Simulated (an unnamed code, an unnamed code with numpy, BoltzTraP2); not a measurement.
# Carriers in ZnCdSeS, part 2 of 3

Wanted: the gap, valleys, effective masses and constant-relaxation-time transport of ZnCdSeS.

unnamed code; DFT PBEsol, scalar-relativistic, plane waves, PAW.

So far, gap on the ground-state mesh (eV): step 2 (a first look on a coarse mesh) 0.471; step 3 (relaxing the structure) 0.593; step 4 (tighter thresholds) 0.594; step 6 (effective masses) 0.594.

## (7) Boltzmann transport at constant relaxation time

The bands are interpolated by star functions and summed on a fine mesh. With rigid bands and one relaxation time τ, the Seebeck coefficient is free of τ and the conductivities scale with it.

This step: DFT PBEsol, scalar-relativistic, plane waves, PAW (unnamed code with numpy post-processing).

Numbers from this step:

```
hole density-of-states mass at 300 K     : 1.72 m_e, all valleys
electron density-of-states mass at 300 K : 0.107 m_e, all valleys; rough where light
gap used                                 : 0.5936 eV
```

Rigid bands, constant relaxation time; rows that the mesh does not resolve are left out; y agrees with x. Transport, by row, the first 40 of 42 rows:

```
T (K)  doping (cm^-3, + holes)  mu - E_VBM (eV)  S x (uV/K)  S z (uV/K)  sigma/tau x (1/(Ω m s))  sigma/tau z (1/(Ω m s))  kappa_e/tau x (W/(m K s))  kappa_e/tau z (W/(m K s))  S² sigma/tau x (W/(m K² s))  S² sigma/tau z (W/(m K² s))  R_H, B along z (cm³/C)  Lorenz number (1e-8 V²/K²)  conductivity mass (m_e)  minority/majority carriers  mean S with tau ~ 1/DOS (uV/K)
  300                 -1.00e21            1.882       -11.5        -5.1                  6.01e19                  4.94e19                    4.41e14                    3.59e14                       7.98e9                       1.29e9                -0.00634                        2.44                    0.498                    1.40e-33                             5.8
  300                 -3.00e20            1.398       -14.5       -13.4                  2.69e19                  2.68e19                    1.96e14                    1.96e14                       5.69e9                       4.79e9                 -0.0209                        2.43                    0.314                    6.20e-25                             0.9
  300                 -1.00e20            1.081       -22.7       -23.7                  1.26e19                  1.26e19                    9.10e13                    9.23e13                       6.47e9                       7.09e9                 -0.0627                        2.42                    0.224                    3.90e-19                            -2.6
  300                 -3.00e19            0.856       -40.7       -41.4                  5.11e18                  4.97e18                    3.62e13                    3.50e13                       8.45e9                       8.51e9                  -0.209                        2.35                    0.167                    7.90e-15                           -15.4
  300                  1.00e17            0.164       766.7       751.3                  3.78e15                  1.09e15                    2.18e10                     5.30e9                       2.22e9                       6.16e8                     181                        1.88                    0.976                     5.30e-7                           714.5
  300                  1.00e18           0.1043       568.4         553                  3.78e16                  1.09e16                    2.18e11                    5.28e10                      1.22e10                       3.34e9                    18.1                        1.88                    0.976                     5.30e-9                           517.1
  300                  3.00e18           0.0756         474       458.6                  1.14e17                  3.27e16                    6.56e11                    1.58e11                      2.55e10                       6.88e9                    6.01                        1.89                    0.976                    5.80e-10                           422.8
  300                  1.00e19           0.0434       371.2       355.8                  3.79e17                  1.09e17                    2.20e12                    5.28e11                      5.22e10                      1.38e10                    1.79                         1.9                    0.976                    5.00e-11                           320.4
  300                  3.00e19           0.0119       279.2       263.5                  1.14e18                  3.23e17                    6.69e12                    1.59e12                      8.87e10                      2.24e10                   0.588                        1.92                    0.976                    4.90e-12                           229.4
  300                  1.00e20          -0.0297       184.6       167.4                  3.79e18                  1.04e18                    2.33e13                    5.33e12                      1.29e11                      2.92e10                   0.168                        2.01                     0.98                    3.00e-13                           137.5
  300                  3.00e20          -0.0851       113.6        90.2                  1.13e19                  2.80e18                    7.42e13                    1.55e13                      1.46e11                      2.28e10                  0.0503                        2.15                        1                    1.20e-14                            71.2
  300                  1.00e21          -0.1893        58.1        29.2                  3.68e19                  6.11e18                    2.46e14                    4.08e13                      1.24e11                       5.19e9                  0.0122                        2.23                     1.06                    6.20e-17                            42.6
  600                 -3.00e20            1.391       -28.9       -26.7                  2.67e19                  2.66e19                    3.89e14                    3.81e14                      2.23e10                      1.89e10                  -0.021                        2.41                    0.317                    1.20e-12                             0.9
  600                 -1.00e20            1.072       -44.7       -45.6                  1.24e19                  1.24e19                    1.76e14                    1.75e14                      2.47e10                      2.59e10                 -0.0634                        2.36                    0.227                     1.70e-9                            -9.3
  600                 -3.00e19           0.8429       -79.1       -81.8                  4.93e18                  4.80e18                    6.57e13                    6.43e13                      3.08e10                      3.21e10                  -0.212                        2.23                    0.173                     4.70e-7                           -31.3
  600                 -1.00e19            0.711      -133.3      -136.4                  1.94e18                  1.84e18                    2.37e13                    2.29e13                      3.44e10                      3.42e10                  -0.638                        2.05                    0.148                     1.80e-5                           -64.2
  600                 -3.00e18           0.6145      -215.8      -218.9                  6.34e17                  5.95e17                    7.31e12                    6.97e12                      2.95e10                      2.85e10                   -2.13                        1.93                    0.136                     3.90e-4                          -141.2
  600                 -1.00e18           0.5469        -302      -305.7                  2.19e17                  2.04e17                    2.63e12                    2.37e12                      2.00e10                      1.91e10                   -6.35                        1.98                    0.132                      0.0043                          -227.6
  600                 -1.00e17           0.4383      -412.1      -459.7                  3.12e16                  2.82e16                    1.88e12                    6.76e11                       5.30e9                       5.96e9                   -42.5                        8.16                        -                        0.26                          -396.4
  600                  1.00e17           0.3688       -31.1      -394.7                  1.30e16                  8.58e15                    3.89e12                    1.29e12                     12500000                       1.34e9                   -49.3                        43.8                        -                        0.26                          -504.6
  600                  1.00e18           0.2652       623.2       488.4                  3.86e16                  9.89e15                    1.69e12                    1.13e12                      1.50e10                       2.36e9                    13.2                        8.61                    0.975                      0.0048                          -336.3
  600                  3.00e18           0.2084       563.9       517.3                  1.12e17                  2.69e16                    1.67e12                    6.01e11                      3.58e10                       7.19e9                    4.97                        2.61                     1.01                     5.40e-4                           213.6
  600                  1.00e19           0.1455       464.6       429.6                  3.74e17                  8.82e16                    4.25e12                    8.33e11                      8.06e10                      1.63e10                    1.51                        1.86                     1.01                     4.80e-5                           376.6
  600                  3.00e19           0.0867       371.3         337                  1.12e18                  2.62e17                    1.24e13                    2.19e12                      1.54e11                      2.98e10                   0.499                         1.8                     1.01                     5.10e-6                           313.7
  600                  1.00e20           0.0175         271       235.7                  3.72e18                  8.46e17                    4.16e13                    7.15e12                      2.73e11                      4.70e10                   0.146                        1.82                     1.02                     4.00e-7                             219
  600                  3.00e20          -0.0582         185       147.6                  1.11e19                  2.31e18                    1.26e14                    2.12e13                      3.80e11                      5.03e10                  0.0457                        1.86                     1.04                     3.10e-8                           139.6
  600                  1.00e21          -0.1799       101.5        67.3                  3.60e19                  5.67e18                    4.25e14                    6.65e13                      3.71e11                      2.57e10                  0.0117                        1.96                     1.09                    8.80e-10                            77.5
  900                 -3.00e20             1.38       -43.5       -39.7                  2.64e19                  2.61e19                    5.70e14                    5.46e14                      4.99e10                      4.12e10                 -0.0212                        2.37                    0.321                     2.00e-8                             0.6
  900                 -1.00e20            1.058       -67.2       -67.9                  1.21e19                  1.21e19                    2.50e14                    2.46e14                      5.45e10                      5.60e10                 -0.0642                        2.29                    0.233                     3.90e-6                           -17.5
  900                 -3.00e19           0.8206      -115.1      -118.3                  4.68e18                  4.58e18                    8.94e13                    8.73e13                      6.20e10                      6.40e10                  -0.216                        2.12                    0.182                     2.70e-4                           -52.4
  900                 -1.00e19           0.6759      -180.3      -184.9                  1.79e18                  1.72e18                    3.39e13                    3.12e13                      5.82e10                      5.87e10                  -0.645                        2.08                     0.16                      0.0053                          -105.4
  900                 -3.00e18            0.563      -251.9      -267.5                  6.19e17                  5.83e17                    1.95e13                    1.18e13                      3.93e10                      4.17e10                   -1.95                         3.1                        -                       0.071                          -188.7
  900                 -1.00e18           0.4982      -260.8      -317.3                  3.13e17                  2.83e17                    2.46e13                    8.64e12                      2.13e10                      2.85e10                   -3.66                        7.08                        -                        0.34                          -248.6
  900                 -1.00e17           0.4599        -209      -334.1                  2.17e17                  1.83e17                    3.24e13                    9.16e12                       9.49e9                      2.04e10                   -4.64                        13.3                        -                         0.9                            -286
  900                  1.00e17           0.4512      -186.3      -334.7                  2.02e17                  1.66e17                    3.44e13                    9.52e12                       7.02e9                      1.86e10                   -4.74                        15.3                        -                         0.9                          -294.7
  900                  1.00e18           0.4144       -36.5      -312.2                  1.62e17                  1.12e17                    4.19e13                    1.20e13                       2.16e8                      1.09e10                   -4.05                        24.4                        -                        0.35                          -329.9
  900                  3.00e18           0.3563         284      -134.8                  1.70e17                  7.21e16                    4.07e13                    1.70e13                      1.37e10                       1.31e9                  -0.232                        26.5                        -                        0.08                            -373
  900                  1.00e19           0.2683       466.9       289.1                  3.84e17                  8.88e16                    2.27e13                    1.41e13                      8.37e10                       7.42e9                    1.07                        7.72                    0.995                      0.0084                            -294
  900                  3.00e19           0.1821       414.8       357.5                  1.10e18                  2.21e17                    2.25e13                    7.93e12                      1.89e11                      2.82e10                   0.434                        2.43                     1.05                     9.30e-4                            88.2
  900                  1.00e20           0.0833       317.6       277.9                  3.64e18                  7.02e17                    5.69e13                    1.07e13                      3.67e11                      5.43e10                   0.131                        1.73                     1.06                     7.80e-5                           238.5
```

Mean of the diagonal. Seebeck coefficient against p-type doping:

```
p-type doping (cm^-3)  300 K (μV/K)  600 K (μV/K)  900 K (μV/K)
               1.0e17           762          -152          -236
               1.0e18           563           578          -128
               3.0e18           469           548           144
               1.0e19           366           453           408
               3.0e19           274           360           396
               1.0e20           179           259           304
               3.0e20           106           172           215
               1.0e21          48.4          90.1           124
```

Table of density of states by energy, zero at the valence-band maximum; read off at these points:

energy (eV), density of states (states/eV/cell) and a bar:
```
     -1.4       2.53 ##############################
     -1.2       2.46 #############################
     -1.0       2.17 ##########################
     -0.8       1.74 #####################
     -0.6       1.19 ##############
     -0.4       0.97 ############
     -0.2       0.88 ##########
      0.0       0.04 #
      0.2       0.00 
      0.4       0.00 
      0.6       0.00 
      0.8       0.01 
      1.0       0.04 
      1.2       0.05 #
      1.4       0.08 #
      1.6       0.10 #
      1.8       0.21 ##
      2.0       0.27 ###
```

The hot, lightly doped rows show conduction by both carriers. Its onset is set by the gap, which a semilocal level does not get right.

Settings: bands on 18×18×10 points, 1872 star functions (5 a point), sums on 99×99×50; no shift of the gap.

The thermal density-of-states mass of electrons, 0.11 mₑ, agrees with 0.097 mₑ from the curvature and the valley count.

Wall times in the study that this comes from, which may hold more runs than are used here (unnamed code, PBEsol, ZnCdSeS, 4 atoms, cutoff 420 eV), all on 2 threads of Intel Xeon 6975P-C (Granite Rapids), shared host:

| run | k-mesh | dense mesh | runs | wall time |
| --- | --- | --- | --- | --- |
| SCF | 6×6×4 | – | 1 | 1.9 s |
| cell relaxation | 12×12×6 | – | 2 | 26 to 45 s each |
| SCF, dense-mesh levels and bands, from a saved state | 12×12×6 | 18×18×10 | 1 | 22 s |
| SCF and states at listed k-points, from a saved state | 12×12×6 | – | 1 | 11 s |

(Continued in part 3 of 3.)

[Launcher and loader lines and one remark on files are left out of these logs.]

[Logs are printed without paths, hosts, clocks, repeated set-up lines and the standing remarks that a program may print on its own settings, such as how far it seeks lower states.]

[Hosts, paths, dates, database ids (printed as entryN), source tags and the programs' standing remarks are cut or masked in the printed files.]
